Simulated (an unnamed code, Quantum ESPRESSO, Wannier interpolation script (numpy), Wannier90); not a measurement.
# Ba2NF: intrinsic spin Hall effect, part 2 of 2

Wanted: a Wannier model of Ba2NF with spin–orbit coupling and its spin Hall conductivity.

Quantum ESPRESSO and Wannier90; PBE, plane waves, spinors with spin–orbit coupling; Wannier interpolation.

So far. Step 2 (Self-consistent run): The run, held to time reversal, converged; its Fermi energy lies at 9.40 eV on this program's zero.

## 7. Check of the interpolation

Level of this step: PBE plane-wave DFT on spinors with spin-orbit coupling, PseudoDojo norm-conserving fully relativistic potentials; Wannier interpolation (Wannier90).

Before any sum the model is held against the path.

w.win reads:

```
(the same file with)
geninterp = true
```

The run is started by

```
OMP_NUM_THREADS=1 postw90.x w > geninterp.out
```

The log of the run:

```text
[excerpt: banners, tables of k-points and intermediate centres left out]
                                    SYSTEM
                                    ------
                              Lattice Vectors (Ang)
                    a_1     2.010822   1.160949   6.675103
                    a_2    -2.010822   1.160949   6.675103
                    a_3     0.000000  -2.321898   6.675103
                   Unit Cell Volume:      93.49665  (Ang^3)
                        Reciprocal-Space Vectors (Ang^-1)
                    b_1     1.562342   0.902019   0.313762
                    b_2    -1.562342   0.902019   0.313762
                    b_3    -0.000000  -1.804037   0.313762
 *----------------------------------------------------------------------------*
 |   Site       Fractional Coordinate          Cartesian Coordinate (Ang)     |
 +----------------------------------------------------------------------------+
 | ba   1   0.75764   0.75764   0.75764   |    0.00000  -0.00000  15.17198    |
 | ba   2   0.24236   0.24236   0.24236   |    0.00000  -0.00000   4.85333    |
 | n    1   0.50000   0.50000   0.50000   |    0.00000   0.00000  10.01265    |
 | f    1   0.00000   0.00000   0.00000   |    0.00000   0.00000   0.00000    |
 *----------------------------------------------------------------------------*
 *-------------------------------- POSTW90 -----------------------------------*
 |  Number of Wannier Functions               :                12             |
 |  Number of electrons per state             :                 1             |
 |  Scissor shift applied to conduction bands :             0.000             |
 |  Number of valence bands                   :       not defined             |
 |  Fermi energy (eV)                         :             0.000             |
[... cut ...]
 *----------------------------------------------------------------------------*
 *----------------------------------------------------------------------------*
 *------------------------Generic Band Interpolation--------------------------*
 |  Compute Properties at given k-points      :                 T             |
 |  Calculate band gradients                  :                 F             |
 |  Write data into a single file             :                 T             |
 *----------------------------------------------------------------------------*
 *---------------------------------- K-MESH ----------------------------------*
 +----------------------------------------------------------------------------+
 |                    Distance to Nearest-Neighbour Shells                    |
 |                    ------------------------------------                    |
 |          Shell             Distance (Ang^-1)          Multiplicity         |
 |          -----             -----------------          ------------         |
 +----------------------------------------------------------------------------+
 | The b-vectors are chosen automatically                                     |
 | The following shells are used:                       1,  2                 |
 +----------------------------------------------------------------------------+
 |                        Shell   # Nearest-Neighbours                        |
 |                        -----   --------------------                        |
 |                          1               2                                 |
 |                          2               6                                 |
 +----------------------------------------------------------------------------+
 | Completeness relation is fully satisfied [Eq. (B1), PRB 56, 12847 (1997)]  |
 +----------------------------------------------------------------------------+
 |                  b_k Vectors (Ang^-1) and Weights (Ang^2)                  |
 |                  ----------------------------------------                  |
 |            No.         b_k(x)      b_k(y)      b_k(z)        w_b           |
 |            ---        --------------------------------     --------        |
 +----------------------------------------------------------------------------+
 |                           b_k Directions (Ang^-1)                          |
 |                           -----------------------                          |
 |            No.           x           y           z                         |
 |            ---        --------------------------------                     |
 +----------------------------------------------------------------------------+
 Reading restart information from file w.chk :
 written on   at 20:16:10 ... done
 *---------------------------------------------------------------------------*
 |                      Generic Band Interpolation routines                  |
 *---------------------------------------------------------------------------*
 |                                All done.                                  |
 *---------------------------------------------------------------------------*
 *===========================================================================*
 *===========================================================================*
 All done: postw90 exiting
```

Hardware: 1 MPI rank of Arm Neoverse V1, shared host.

Wannier model against the run's bands. Electronic bands along the path, in eV, zero at the Fermi level; # counts the bands kept:

```csv
point,#5,#6,#7,#8,#9,#10,#11,#12
Γ,-5.69,-5.69,-1.66,-1.66,-0.97,-0.97,-0.95,-0.95
halfway,-5.69,-5.69,-1.75,-1.75,-1.00,-1.00,-0.98,-0.98
T,-5.68,-5.68,-1.84,-1.84,-1.03,-1.03,-1.02,-1.02
halfway,-5.68,-5.68,-1.21,-1.21,-1.00,-1.00,-0.77,-0.77
H2,-5.67,-5.67,-0.91,-0.91,-0.81,-0.81,-0.62,-0.62
halfway,-5.67,-5.67,-0.89,-0.89,-0.81,-0.81,-0.62,-0.62
H0,-5.67,-5.67,-0.91,-0.91,-0.81,-0.81,-0.62,-0.62
halfway,-5.66,-5.66,-1.09,-1.09,-0.69,-0.69,-0.57,-0.57
L,-5.63,-5.63,-1.29,-1.29,-0.66,-0.66,-0.48,-0.48
halfway,-5.68,-5.68,-1.36,-1.36,-0.94,-0.94,-0.87,-0.87
Γ,-5.69,-5.69,-1.66,-1.66,-0.97,-0.97,-0.95,-0.95
```

The same for DFT:

```csv
point,#5,#6,#7,#8,#9,#10,#11,#12
Γ,-5.69,-5.69,-1.66,-1.66,-0.97,-0.97,-0.95,-0.95
T,-5.68,-5.68,-1.83,-1.83,-1.03,-1.03,-1.02,-1.02
H2,-5.67,-5.67,-0.95,-0.95,-0.84,-0.84,-0.65,-0.65
H0,-5.67,-5.67,-0.95,-0.95,-0.84,-0.84,-0.65,-0.65
L,-5.62,-5.62,-1.33,-1.33,-0.77,-0.77,-0.62,-0.62
Γ,-5.69,-5.69,-1.66,-1.66,-0.97,-0.97,-0.95,-0.95
```

Numbers from this step:

- miss along the path near the Fermi energy, r.m.s.: 0.0574 eV
- miss along the path near the Fermi energy, largest: 0.1436 eV

## 8. Sums over the zone

Now the model is summed over the zone. Several meshes show the convergence; the finer ones use the symmetry of the state to skip equivalent points.

A script takes Wannier90's subspace and gauge as they are, with no iterations of its own, and reads the exact spin matrices. Pairs of states closer than 0.02 eV are damped in the spin and orbital sums (the key broadening serves the optics alone). Meshes are rounded to multiples of the Wannier mesh, and the results are averaged over the point group, which imposes its zeros and equalities. 

berry.in reads:

```
seed = w
model = wannier90
reduce_mesh = true
fermi_energy = 9.35754
temperature = 100
threads = 4
meshes = 30 30 30  60 60 60  93 93 93
outer_window = 3.33 12.31
frozen_window = 3.33 8.26
broadening = 0.2
```

The run is started by

```
python berry.py berry.in
```

The log of the run:

```text
Wannier interpolation of Berry-phase quantities

 bands 20, functions 12, k-points 27 (3 3 3), neighbours 8
 states in the outer window: 16 to 18; frozen: 6 to 8
 subspace: Omega_I = 19.0059 A^2 [...]; least singular value of the projections 8.45e-01; [...]; share on the trial orbitals 0.9921
 total spread 19.2568 A^2
   n      centre (A)                     spread (A^2)
   1    0.0000    0.0000   10.0127     2.3808
   2    0.0000    0.0000   10.0127     2.3808
   3    0.0000    0.0000   10.0127     2.2806
   4    0.0000    0.0000   10.0127     2.2806
   5    0.0000    0.0000   10.0127     2.2806
   6    0.0000    0.0000   10.0127     2.2806
[...]
sums are averaged over 24 operations of the point group (12 with time reversal)
 model ready after 0 s

 anomalous Hall conductivity at the Fermi level (S/cm)
   mesh            T = 0: yz          zx          xy    |  T: yz          zx          xy       seconds   points summed
   30   30   30          0.0         0.0         0.0  |         0.0         0.0         0.0       2.3     27000
   60   60   60          0.0         0.0         0.0  |         0.0         0.0         0.0       1.8     21087
   93   93   93          0.0         0.0         0.0  |         0.0         0.0         0.0       6.2     73872
 mesh 30 30 30: spin Hall z:xy x:yz y:zx       0.0       0.0       0.0; orbital       0.0       0.0       0.0; Nernst   0.000   0.000   0.000
 mesh 60 60 60: spin Hall z:xy x:yz y:zx       0.0       0.0       0.0; orbital       0.0       0.0       0.0; Nernst   0.000   0.000   0.000
 mesh 93 93 93: spin Hall z:xy x:yz y:zx       0.0       0.0       0.0; orbital       0.0       0.0       0.0; Nernst   0.000   0.000   0.000
 largest part removed by the averaging on the shifted mesh 30 30 30 (noise of model and mesh): ahc 0, shc 0, ohc 0

 at the Fermi level, T = 100 K: states below 12.000, density of states 0.000 /eV a cell
[...]
plasma energies xx yy zz (eV):    0.000    0.000    0.000
[...]
spin Hall conductivity ((hbar/e) S/cm); rows current, columns field
   x         0.0        0.0        0.0
             0.0        0.0        0.0
             0.0        0.0        0.0
   y         0.0        0.0        0.0
             0.0        0.0        0.0
             0.0        0.0        0.0
   z         0.0        0.0        0.0
             0.0        0.0        0.0
             0.0        0.0        0.0
 orbital (atom-centred) Hall conductivity ((hbar/e) S/cm); rows current, columns field
   x         0.0        0.0        0.0
             0.0        0.0        0.0
             0.0        0.0        0.0
   y         0.0        0.0        0.0
             0.0        0.0        0.0
             0.0        0.0        0.0
   z         0.0        0.0        0.0
             0.0        0.0        0.0
             0.0        0.0        0.0
[...]
done after 10 s
```

The job ended after 11 s (4 threads; peak memory 0.09 GiB; 41 s of CPU time).

The model misses the run's bands near the Fermi energy by more than 50 meV r.m.s. or 400 meV, so its sums are not taken as properties.

Read from the output:

| Item | Value |
| --- | --- |
| least singular value of the projections | 0.8447 |
| miss along the path near the Fermi energy, r.m.s. | 0.0574 eV |
| miss along the path near the Fermi energy, largest | 0.1436 eV |

## 9. Spin Hall conductivity by postw90

postw90 gives one component by its own formula, as a check of size and sign.

w.win reads:

```
(the same file with)
berry = true
berry_task = shc
shc_method = qiao
berry_kmesh = 45 45 45
shc_alpha = 1
shc_beta = 2
shc_gamma = 3
kubo_adpt_smr = false
kubo_smr_fixed_en_width = 0.02
fermi_energy_min = 8.3575
fermi_energy_max = 10.3575
fermi_energy_step = 0.1
```

The run is started by

```
OMP_NUM_THREADS=1 mpirun -n 4 postw90.x w > shc.out
```

The log of the run:

```text
[excerpt: banners, tables of k-points and intermediate centres left out]
                                    SYSTEM
                                    ------
                              Lattice Vectors (Ang)
                    a_1     2.010822   1.160949   6.675103
                    a_2    -2.010822   1.160949   6.675103
                    a_3     0.000000  -2.321898   6.675103
                   Unit Cell Volume:      93.49665  (Ang^3)
                        Reciprocal-Space Vectors (Ang^-1)
                    b_1     1.562342   0.902019   0.313762
                    b_2    -1.562342   0.902019   0.313762
                    b_3    -0.000000  -1.804037   0.313762
 *----------------------------------------------------------------------------*
 |   Site       Fractional Coordinate          Cartesian Coordinate (Ang)     |
 +----------------------------------------------------------------------------+
 | ba   1   0.75764   0.75764   0.75764   |    0.00000  -0.00000  15.17198    |
 | ba   2   0.24236   0.24236   0.24236   |    0.00000  -0.00000   4.85333    |
 | n    1   0.50000   0.50000   0.50000   |    0.00000   0.00000  10.01265    |
 | f    1   0.00000   0.00000   0.00000   |    0.00000   0.00000   0.00000    |
 *----------------------------------------------------------------------------*
 *-------------------------------- POSTW90 -----------------------------------*
 |  Number of Wannier Functions               :                12             |
 |  Number of electrons per state             :                 1             |
 |  Scissor shift applied to conduction bands :             0.000             |
 |  Number of valence bands                   :       not defined             |
 |  Fermi energy     :      21 steps from    8.357 to   10.357 eV             |
[... cut ...]
 | Completeness relation is fully satisfied [Eq. (B1), PRB 56, 12847 (1997)]  |
 +----------------------------------------------------------------------------+
 |                  b_k Vectors (Ang^-1) and Weights (Ang^2)                  |
 |                  ----------------------------------------                  |
 |            No.         b_k(x)      b_k(y)      b_k(z)        w_b           |
 |            ---        --------------------------------     --------        |
 +----------------------------------------------------------------------------+
 |                           b_k Directions (Ang^-1)                          |
 |                           -----------------------                          |
 |            No.           x           y           z                         |
 |            ---        --------------------------------                     |
 +----------------------------------------------------------------------------+
 Reading restart information from file w.chk :
 written on   at 20:16:10 ... done
 Reading overlaps from w.mmn in get_AA_R
 Computed and read Wannier centres different. This can happen for guiding_centres=T
 Reading spin matrices from w.spn in get_SS_R : Created
 Reading spin matrices from w.spn in get_SHC_R : Created
 Reading overlaps from w.mmn in get_SHC_R
 Properties calculated in module  b e r r y
   * Spin Hall Conductivity
     Qiao's SHC (Phys.Rev.B 98.214402)
     Fermi energy scan
 Calculation started
 Interpolation grid: 45 45 45
 Using fixed smearing
       fixed smearing width    0.020 eV
 Output data files related to Spin Hall conductivity:
   * w-shc-fermiscan.dat
 All done: postw90 exiting
```

T = 0 K, mesh [45, 45, 45]; the frozen window ends at -1.1 eV, and values beyond are untested. The spin Hall conductivity, z:xy by shift of the Fermi energy, zero at the Fermi energy typed for the model:

```csv
shift of the Fermi energy (eV),"spin Hall conductivity, z:xy ((hbar/e) S/cm)"
-1.000,152
-0.900,448
-0.800,642
-0.700,439
-0.600,145
-0.500,11
-0.400,0
-0.300,0
-0.200,0
-0.100,0
0.000,0
0.100,0
0.200,0
0.300,0
0.400,0
0.500,0
0.600,0
0.700,0
0.800,0
0.900,0
1.000,0
```

The scan is centred on the Fermi energy typed for the model. At zero temperature and on this coarse mesh it is a rough check.

## 10. Outcome

| Property | Result |
| --- | --- |
| Hall conductivities | none obtained |

**Reading.** No Hall value is taken from this chain: the model missed its limits, as told above.

[Logs and program files are shortened in this print: banners, set-up blocks, solver, clock and traceback lines can be left out without a mark of their own.]

[Logs are printed without paths, hosts, clocks, repeated set-up lines and the standing remarks that a program may print on its own settings, such as how far it seeks lower states.]

[Hosts, paths, dates, database ids (printed as entryN), source tags and the programs' standing remarks are cut or masked in the printed files.]

[Where a cell is said to come from a database of computed structures, the database is the Materials Project.]

[Lattice constants of own cells that a recipe calls measured were typed without a cited source.]

[This study's Quantum ESPRESSO runs used version 7.5.]
